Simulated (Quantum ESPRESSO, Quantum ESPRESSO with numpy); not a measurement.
**KCl (Sylvite): deformation potentials from strained cells**

Aim: how do the band edges of KCl (Sylvite) move and split under small strains?

Calculated with Quantum ESPRESSO 7.5; DFT PBEsol, scalar-relativistic, plane waves, PseudoDojo norm-conserving pseudopotentials.

Most raw output is cut from this account.

**1. The structure**

It takes space group Fm-3m (No. 225, cubic). The conventional cell has a = 6.293 Å, b = 6.293 Å, c = 6.293 Å, α = 90.00°, β = 90.00°, γ = 90.00°. Nearest to K lie 6 Cl at 3.15 Å. Nearest to Cl lie 6 K at 3.15 Å. Farther neighbours and most contacts between anions are not listed.

As a file:

```cif
data_structure
_symmetry_space_group_name_H-M 'P 1'
_symmetry_Int_Tables_number 1
_cell_length_a 4.4498
_cell_length_b 4.4498
_cell_length_c 4.4498
_cell_angle_alpha 60.000
_cell_angle_beta 60.000
_cell_angle_gamma 60.000
_cell_volume 62.30
loop_
_atom_site_label
_atom_site_type_symbol
_atom_site_fract_x
_atom_site_fract_y
_atom_site_fract_z
_atom_site_occupancy
K1 K 0.00000 0.00000 0.00000 1
Cl2 Cl 0.50000 0.50000 0.50000 1
```

**2. Ground state**

The self-consistent density of the unstrained cell, on which its band runs build.

scf.in reads:

```
&control
   calculation = 'scf'
   prefix = 'x'
   outdir = './tmp'
   pseudo_dir = './pseudo'
   tprnfor = .true.
   tstress = .true.
/
&system
   ibrav = 0
   nat = 2
   ntyp = 2
   ecutwfc = 74.0
   occupations = 'fixed'
   nbnd = 10
/
&electrons
   conv_thr = 1.0d-12
   mixing_beta = 0.7
   electron_maxstep = 100
/
ATOMIC_SPECIES
 K      39.0983  K.upf
 Cl     35.4500  Cl.upf
CELL_PARAMETERS angstrom
     0.000000000    3.146470000    3.146470000
     3.146470000    0.000000000    3.146470000
     3.146470000    3.146470000    0.000000000
ATOMIC_POSITIONS crystal
 K      0.000000000   0.000000000   0.000000000
 Cl     0.500000000   0.500000000   0.500000000
K_POINTS automatic
 6 6 6 0 0 0
```

On the command line:

```bash
$ OMP_NUM_THREADS=1 mpirun -n 4 pw.x -nk 4 -in scf.in > scf.out
```

Wall time 5.5 s (4 MPI ranks of AMD EPYC 7R32 (Zen 2), shared host); peak memory 0.09 GiB.

This step gave:

- free energy: -1265.2988 eV
- energy per atom: -632.6494 eV
- volume per atom: 31.15 Å³
- pressure: -0.4240 GPa
- gap on the ground-state mesh: 5.027 eV

At this level the gap is 5.03 eV on the k-mesh of the self-consistent run, which can miss the band edges.

**3. Curvature at the band edges**

The curvature is taken from levels at small steps around each extremum, in 13 directions and at two step lengths.

bands.in reads:

```
&control
  verbosity = 'high'
   calculation = 'bands'
   prefix = 'x'
   outdir = './tmp'
   pseudo_dir = './pseudo'
/
&system
  nbnd = 16
   ibrav = 0
   nat = 2
   ntyp = 2
   ecutwfc = 74.0
   occupations = 'fixed'
/
&electrons
  diago_full_acc = .true.
  diago_thr_init = 1.0d-9
   conv_thr = 1.0d-12
   mixing_beta = 0.7
   electron_maxstep = 100
/
ATOMIC_SPECIES
 K      39.0983  K.upf
 Cl     35.4500  Cl.upf
CELL_PARAMETERS angstrom
     0.000000000    3.146470000    3.146470000
     3.146470000    0.000000000    3.146470000
     3.146470000    3.146470000    0.000000000
ATOMIC_POSITIONS crystal
 K      0.000000000   0.000000000   0.000000000
 Cl     0.500000000   0.500000000   0.500000000
K_POINTS crystal
 106
   0.000000000  0.000000000  0.000000000 1
   0.000000000  0.004006210  0.004006210 1
   0.004006210  0.000000000  0.004006210 1
   0.004006210  0.004006210  0.000000000 1
   0.002832818  0.002832818  0.005665637 1
  -0.002832818  0.002832818  0.000000000 1
   0.002832818  0.005665637  0.002832818 1
  -0.002832818  0.000000000  0.002832818 1
      [... 98 more points cut here ...]
```

On the command line:

```bash
$ OMP_NUM_THREADS=1 mpirun -n 4 pw.x -nk 4 -in bands.in > bands.out
```

Run time: 22 s. Hardware: 4 MPI ranks; peak memory 0.08 GiB.

This step gave:

```yaml
gap: 5.027 eV
least_direct_gap_at_the_extrema: 5.027 eV
```

Principal masses from central differences at 0.008 and 0.03 1/Å; none where several bands meet, where no mass tensor could be fitted or where the gap at the point is too small for a parabola; 0.04 and 0.08 1/Å away from Γ, extrapolated to zero step, since the plane-wave count jumps with k. Band extrema:

```tsv
band	point	k1	k2	k3	valleys in the zone	degeneracy	E - E_VBM (eV)	direct gap there (eV)	m1 (m_e)	m2 (m_e)	m3 (m_e)	DOS mass of one valley (m_e)	conductivity mass (m_e)	non-parabolicity (1/eV)
conduction	Γ	0	0	0	1	1	5.027	5.027	0.439	0.439	0.439	0.439	0.439	-
valence	Γ	0	0	0	1	3	0	5.027	-	-	-	-	-	-
```

The refined gap is 5.027 eV, within a few meV of the value on the ground-state mesh. The valence top is threefold here, which spin–orbit coupling would split.

**4. Ground state of the strained cell: uniform, +1 %**

Uniform scaling of the cell gives the volume potentials and the stiffness against it.

The cell differs from the one that the last finished run ended in (a 4.450 → 4.494 Å, b 4.450 → 4.494 Å, c 4.450 → 4.494 Å).

Edit scf.in of step 2 so:

```diff
@@ -17,3 +17,3 @@
 &electrons
-   conv_thr = 1.0d-12
+   conv_thr = 1.0d-10
    mixing_beta = 0.7
@@ -25,5 +25,5 @@
 CELL_PARAMETERS angstrom
-     0.000000000    3.146470000    3.146470000
-     3.146470000    0.000000000    3.146470000
-     3.146470000    3.146470000    0.000000000
+     0.000000000    3.177934700    3.177934700
+     3.177934700    0.000000000    3.177934700
+     3.177934700    3.177934700    0.000000000
 ATOMIC_POSITIONS crystal
```

On the command line:

```bash
$ OMP_NUM_THREADS=1 mpirun -n 4 pw.x -nk 4 -in scf.in > scf.out
```

The job ended after 5 s (4 MPI ranks; peak memory 0.31 GiB; 19 s of CPU time).

The run ends at a pressure of -0.88 GPa.

**5. Strained cell: uniform, +1 %**

The levels at the band extrema in this cell.

bands.in reads:

```
&control
  verbosity = 'high'
   calculation = 'bands'
   prefix = 'x'
   outdir = './tmp'
   pseudo_dir = './pseudo'
/
&system
  nbnd = 16
   ibrav = 0
   nat = 2
   ntyp = 2
   ecutwfc = 74.0
   occupations = 'fixed'
/
&electrons
  diago_full_acc = .true.
  diago_thr_init = 1.0d-9
   conv_thr = 1.0d-10
   mixing_beta = 0.7
   electron_maxstep = 100
/
ATOMIC_SPECIES
 K      39.0983  K.upf
 Cl     35.4500  Cl.upf
CELL_PARAMETERS angstrom
     0.000000000    3.177934700    3.177934700
     3.177934700    0.000000000    3.177934700
     3.177934700    3.177934700    0.000000000
ATOMIC_POSITIONS crystal
 K      0.000000000   0.000000000   0.000000000
 Cl     0.500000000   0.500000000   0.500000000
K_POINTS crystal
 2
   0.000000000  0.000000000  0.000000000 1
   0.000000000  0.000000000  0.000000000 1
```

On the command line:

```bash
$ OMP_NUM_THREADS=1 mpirun -n 4 pw.x -nk 4 -in bands.in > bands.out
```

Wall time 2.2 s (4 MPI ranks); peak memory 0.31 GiB; 7.5 s of CPU time.

From the highest filled level of the list; bands 1 to 8 are filled. Levels at the listed points:

```tsv
k1	k2	k3	band 6 (eV)	band 7 (eV)	band 8 (eV)	band 9 (eV)	band 10 (eV)	band 11 (eV)
0	0	0	0	0	0	4.935	8.268	8.268
0	0	0	0	0	0	4.935	8.268	8.268
```

**6. Ground state of the strained cell: uniform, -1 %**

The opposite sign, so that central differences cancel the even orders.

The cell differs from the one that the last finished run ended in (a 4.494 → 4.405 Å, b 4.494 → 4.405 Å, c 4.494 → 4.405 Å).

Edit scf.in of step 4 so:

```diff
@@ -25,5 +25,5 @@
 CELL_PARAMETERS angstrom
-     0.000000000    3.177934700    3.177934700
-     3.177934700    0.000000000    3.177934700
-     3.177934700    3.177934700    0.000000000
+     0.000000000    3.115005300    3.115005300
+     3.115005300    0.000000000    3.115005300
+     3.115005300    3.115005300    0.000000000
 ATOMIC_POSITIONS crystal
```

On the command line:

```bash
$ OMP_NUM_THREADS=1 mpirun -n 4 pw.x -nk 4 -in scf.in > scf.out
```

Elapsed: 4.4 s, on 4 MPI ranks; peak memory 0.31 GiB; 17 s of CPU time.

The run ends at a pressure of 0.11 GPa.

**7. Strained cell: uniform, -1 %**

Edit bands.in of step 5 so:

```diff
@@ -26,5 +26,5 @@
 CELL_PARAMETERS angstrom
-     0.000000000    3.177934700    3.177934700
-     3.177934700    0.000000000    3.177934700
-     3.177934700    3.177934700    0.000000000
+     0.000000000    3.115005300    3.115005300
+     3.115005300    0.000000000    3.115005300
+     3.115005300    3.115005300    0.000000000
 ATOMIC_POSITIONS crystal
```

On the command line:

```bash
$ OMP_NUM_THREADS=1 mpirun -n 4 pw.x -nk 4 -in bands.in > bands.out
```

Run time: 1.8 s. Hardware: 4 MPI ranks; peak memory 0.31 GiB.

From the highest filled level of the list; bands 1 to 8 are filled. Levels at the listed points:

```tsv
k1	k2	k3	band 6 (eV)	band 7 (eV)	band 8 (eV)	band 9 (eV)	band 10 (eV)	band 11 (eV)
0	0	0	0	0	0	5.125	8.289	8.289
0	0	0	0	0	0	5.125	8.289	8.289
```

**8. Ground state of the strained cell: along z, +1 %**

A stretch along z lowers the symmetry: it can split degenerate edges and shift valleys on the z axis against those on x and y.

The cell differs from the one that the last finished run ended in (a 4.405 → 4.472 Å, b 4.405 → 4.472 Å, c 4.405 → 4.450 Å, γ 60.0 → 59.7°).

Edit scf.in of step 6 so:

```diff
@@ -25,5 +25,5 @@
 CELL_PARAMETERS angstrom
-     0.000000000    3.115005300    3.115005300
-     3.115005300    0.000000000    3.115005300
-     3.115005300    3.115005300    0.000000000
+     0.000000000    3.146470000    3.177934700
+     3.146470000    0.000000000    3.177934700
+     3.146470000    3.146470000    0.000000000
 ATOMIC_POSITIONS crystal
```

On the command line:

```bash
$ OMP_NUM_THREADS=1 mpirun -n 4 pw.x -nk 4 -in scf.in > scf.out
```

Wall time 10 s (4 MPI ranks); peak memory 0.31 GiB; 40 s of CPU time.

The run ends at a pressure of -0.58 GPa.

**9. Strained cell: along z, +1 %**

Edit bands.in of step 7 so:

```diff
@@ -26,5 +26,5 @@
 CELL_PARAMETERS angstrom
-     0.000000000    3.115005300    3.115005300
-     3.115005300    0.000000000    3.115005300
-     3.115005300    3.115005300    0.000000000
+     0.000000000    3.146470000    3.177934700
+     3.146470000    0.000000000    3.177934700
+     3.146470000    3.146470000    0.000000000
 ATOMIC_POSITIONS crystal
```

On the command line:

```bash
$ OMP_NUM_THREADS=1 mpirun -n 4 pw.x -nk 4 -in bands.in > bands.out
```

It took 2.4 s on 4 MPI ranks; peak memory 0.31 GiB; 8.3 s of CPU time.

From the highest filled level of the list; bands 1 to 8 are filled. Levels at the listed points:

```tsv
k1	k2	k3	band 6 (eV)	band 7 (eV)	band 8 (eV)	band 9 (eV)	band 10 (eV)	band 11 (eV)
0	0	0	-0.0058	0	0	4.994	8.231	8.296
0	0	0	-0.0058	0	0	4.994	8.231	8.296
```

**10. Ground state of the strained cell: along z, -1 %**

The same strain reversed: the difference of the two runs gives the linear term.

The cell differs from the one that the last finished run ended in (a 4.472 → 4.428 Å, b 4.472 → 4.428 Å, α 60.2 → 59.8°, β 60.2 → 59.8°, γ 59.7 → 60.3°).

Edit scf.in of step 8 so:

```diff
@@ -25,4 +25,4 @@
 CELL_PARAMETERS angstrom
-     0.000000000    3.146470000    3.177934700
-     3.146470000    0.000000000    3.177934700
+     0.000000000    3.146470000    3.115005300
+     3.146470000    0.000000000    3.115005300
      3.146470000    3.146470000    0.000000000
```

On the command line:

```bash
$ OMP_NUM_THREADS=1 mpirun -n 4 pw.x -nk 4 -in scf.in > scf.out
```

It took 6.9 s on 4 MPI ranks; peak memory 0.31 GiB.

The run ends at a pressure of -0.25 GPa.

**11. Strained cell: along z, -1 %**

Edit bands.in of step 9 so:

```diff
@@ -26,4 +26,4 @@
 CELL_PARAMETERS angstrom
-     0.000000000    3.146470000    3.177934700
-     3.146470000    0.000000000    3.177934700
+     0.000000000    3.146470000    3.115005300
+     3.146470000    0.000000000    3.115005300
      3.146470000    3.146470000    0.000000000
```

On the command line:

```bash
$ OMP_NUM_THREADS=1 mpirun -n 4 pw.x -nk 4 -in bands.in > bands.out
```

Run time: 2.3 s. Hardware: 4 MPI ranks; peak memory 0.31 GiB.

From the highest filled level of the list; bands 1 to 8 are filled. Levels at the listed points:

```tsv
k1	k2	k3	band 6 (eV)	band 7 (eV)	band 8 (eV)	band 9 (eV)	band 10 (eV)	band 11 (eV)
0	0	0	-0.0072	-0.0072	0	5.054	8.257	8.257
0	0	0	-0.0072	-0.0072	0	5.054	8.257	8.257
```

**12. Ground state of the strained cell: shear along [111], +1 %**

A shear along [111] gives the trigonal potential and C44.

The cell differs from the one that the last finished run ended in (a 4.428 → 4.495 Å, b 4.428 → 4.495 Å, c 4.450 → 4.495 Å, α 59.8 → 58.7°, β 59.8 → 58.7°, γ 60.3 → 58.7°).

Edit scf.in of step 10 so:

```diff
@@ -25,5 +25,5 @@
 CELL_PARAMETERS angstrom
-     0.000000000    3.146470000    3.115005300
-     3.146470000    0.000000000    3.115005300
-     3.146470000    3.146470000    0.000000000
+     0.062929400    3.177934700    3.177934700
+     3.177934700    0.062929400    3.177934700
+     3.177934700    3.177934700    0.062929400
 ATOMIC_POSITIONS crystal
```

On the command line:

```bash
$ OMP_NUM_THREADS=1 mpirun -n 4 pw.x -nk 4 -in scf.in > scf.out
```

Wall time 7.5 s (4 MPI ranks); peak memory 0.31 GiB; 29 s of CPU time.

The run ends at a pressure of -0.43 GPa.

**13. Strained cell: shear along [111], +1 %**

Edit bands.in of step 11 so:

```diff
@@ -26,5 +26,5 @@
 CELL_PARAMETERS angstrom
-     0.000000000    3.146470000    3.115005300
-     3.146470000    0.000000000    3.115005300
-     3.146470000    3.146470000    0.000000000
+     0.062929400    3.177934700    3.177934700
+     3.177934700    0.062929400    3.177934700
+     3.177934700    3.177934700    0.062929400
 ATOMIC_POSITIONS crystal
```

On the command line:

```bash
$ OMP_NUM_THREADS=1 mpirun -n 4 pw.x -nk 4 -in bands.in > bands.out
```

Elapsed: 2.3 s, on 4 MPI ranks; peak memory 0.31 GiB.

From the highest filled level of the list; bands 1 to 8 are filled. Levels at the listed points:

```tsv
k1	k2	k3	band 6 (eV)	band 7 (eV)	band 8 (eV)	band 9 (eV)	band 10 (eV)	band 11 (eV)
0	0	0	-0.0592	0	0	5.004	8.098	8.341
0	0	0	-0.0592	0	0	5.004	8.098	8.341
```

**14. Ground state of the strained cell: shear along [111], -1 %**

The cell differs from the one that the last finished run ended in (a 4.495 → 4.406 Å, b 4.495 → 4.406 Å, c 4.495 → 4.406 Å, α 58.7 → 61.3°, β 58.7 → 61.3°, γ 58.7 → 61.3°).

Edit scf.in of step 12 so:

```diff
@@ -25,5 +25,5 @@
 CELL_PARAMETERS angstrom
-     0.062929400    3.177934700    3.177934700
-     3.177934700    0.062929400    3.177934700
-     3.177934700    3.177934700    0.062929400
+    -0.062929400    3.115005300    3.115005300
+     3.115005300   -0.062929400    3.115005300
+     3.115005300    3.115005300   -0.062929400
 ATOMIC_POSITIONS crystal
```

On the command line:

```bash
$ OMP_NUM_THREADS=1 mpirun -n 4 pw.x -nk 4 -in scf.in > scf.out
```

Wall time 6.7 s (4 MPI ranks); peak memory 0.31 GiB; 25 s of CPU time.

The run ends at a pressure of -0.43 GPa.

**15. Strained cell: shear along [111], -1 %**

Edit bands.in of step 13 so:

```diff
@@ -26,5 +26,5 @@
 CELL_PARAMETERS angstrom
-     0.062929400    3.177934700    3.177934700
-     3.177934700    0.062929400    3.177934700
-     3.177934700    3.177934700    0.062929400
+    -0.062929400    3.115005300    3.115005300
+     3.115005300   -0.062929400    3.115005300
+     3.115005300    3.115005300   -0.062929400
 ATOMIC_POSITIONS crystal
```

On the command line:

```bash
$ OMP_NUM_THREADS=1 mpirun -n 4 pw.x -nk 4 -in bands.in > bands.out
```

It took 1.8 s on 4 MPI ranks; peak memory 0.31 GiB; 6.3 s of CPU time.

From the highest filled level of the list; bands 1 to 8 are filled. Levels at the listed points:

```tsv
k1	k2	k3	band 6 (eV)	band 7 (eV)	band 8 (eV)	band 9 (eV)	band 10 (eV)	band 11 (eV)
0	0	0	-0.0553	-0.0553	0	4.987	8.156	8.156
0	0	0	-0.0553	-0.0553	0	4.987	8.156	8.156
```

**16. Deformation potentials**

Levels of different cells share no zero. Differences between bands need none; single edges are taken against the potential at the nuclei and a deep semicore band.

This step: DFT PBEsol, scalar-relativistic, plane waves, PseudoDojo norm-conserving pseudopotentials (Quantum ESPRESSO with numpy post-processing).

This step gave:

```
bulk modulus                            : 16.4 GPa
conduction volume potential             : -0.672 eV, from the deepest semicore band
valence volume potential                : 2.489 eV, from the deepest semicore band
C11                                     : 37.8 GPa
C12                                     : 5.6 GPa
C44                                     : 6.6 GPa
shear deformation potential b           : -0.217 eV (Bir-Pikus, valence band at Γ)
shear deformation potential d           : -1.102 eV (Bir-Pikus, valence band at Γ)
effective acoustic potentials           : 0.67, 2.85 eV, electrons and holes, as the scattering model takes them: the volume part, with a shear part where a uniaxial potential or b and d were obtained; below cubic symmetry the r.m.s. over the strain directions that were run, each counted once
volume deformation potential of the gap : -3.161 eV, dE_gap/dlnV
pressure coefficient of the gap         : 192.9 meV/GPa
```

Central differences at +-0.01; hydro per unit volume strain; trig: xy = yz = xz; mean over a degenerate set; potential at the nuclei: smooth potential under a Gaussian of 0.2 Å, mean over atoms; neither reference gives absolute potentials. Deformation, by row:

```tsv
strain	band	point	kx (Å⁻¹)	ky (Å⁻¹)	kz (Å⁻¹)	dE/d(strain), from the electrostatic potential at the nuclei (eV)	the same from the deepest semicore band (eV)	lowest branch less the mean (eV)	highest branch less the mean (eV)
hydro	conduction	Γ	0	0	0	-1.905	-0.672	-	-
hydro	valence	Γ	0	0	0	1.256	2.489	0	0
zz	conduction	Γ	0	0	0	-1.899	-0.666	-	-
zz	valence	Γ	0	0	0	1.255	2.489	-0.434	0.217
trig	conduction	Γ	0	0	0	-0.011	-0.01	-	-
trig	valence	Γ	0	0	0	0.008	0.009	-3.817	1.909
```

One per cent more volume, by uniform scaling, moves the gap of 5.03 eV by -32 meV.

**17. Results**

| Property | Result |
| --- | --- |
| bulk modulus | 16.4 GPa |
| conduction volume potential | -0.672 eV, from the deepest semicore band |
| valence volume potential | 2.489 eV, from the deepest semicore band |
| C11 | 37.8 GPa |
| C12 | 5.6 GPa |
| C44 | 6.6 GPa |
| shear deformation potential b | -0.217 eV (Bir-Pikus, valence band at Γ) |
| shear deformation potential d | -1.102 eV (Bir-Pikus, valence band at Γ) |
| effective acoustic potentials | 0.67, 2.85 eV, electrons and holes, as the scattering model takes them: the volume part, with a shear part where a uniaxial potential or b and d were obtained; below cubic symmetry the r.m.s. over the strain directions that were run, each counted once |
| volume deformation potential of the gap | -3.161 eV, dE_gap/dlnV |
| pressure coefficient of the gap | 192.9 meV/GPa |

In words: The gap changes by -3.16 eV per unit of uniform volume strain, and by 193 meV per GPa of hydrostatic pressure. Uniform shrinking of the cell opens the gap. Differences between bands need no reference. Shifts of a single edge depend on the reference, and neither one used here is absolute. Without spin–orbit coupling the valence top is threefold; the coupling would split off one band and change the heavy-hole masses.

[Launcher and loader lines and one remark on files are left out of these logs.]

[Logs are printed without paths, hosts, clocks, repeated set-up lines and the standing remarks that a program may print on its own settings, such as how far it seeks lower states.]

[Hosts, paths, dates, database ids (printed as entryN), source tags and the programs' standing remarks are cut or masked in the printed files.]
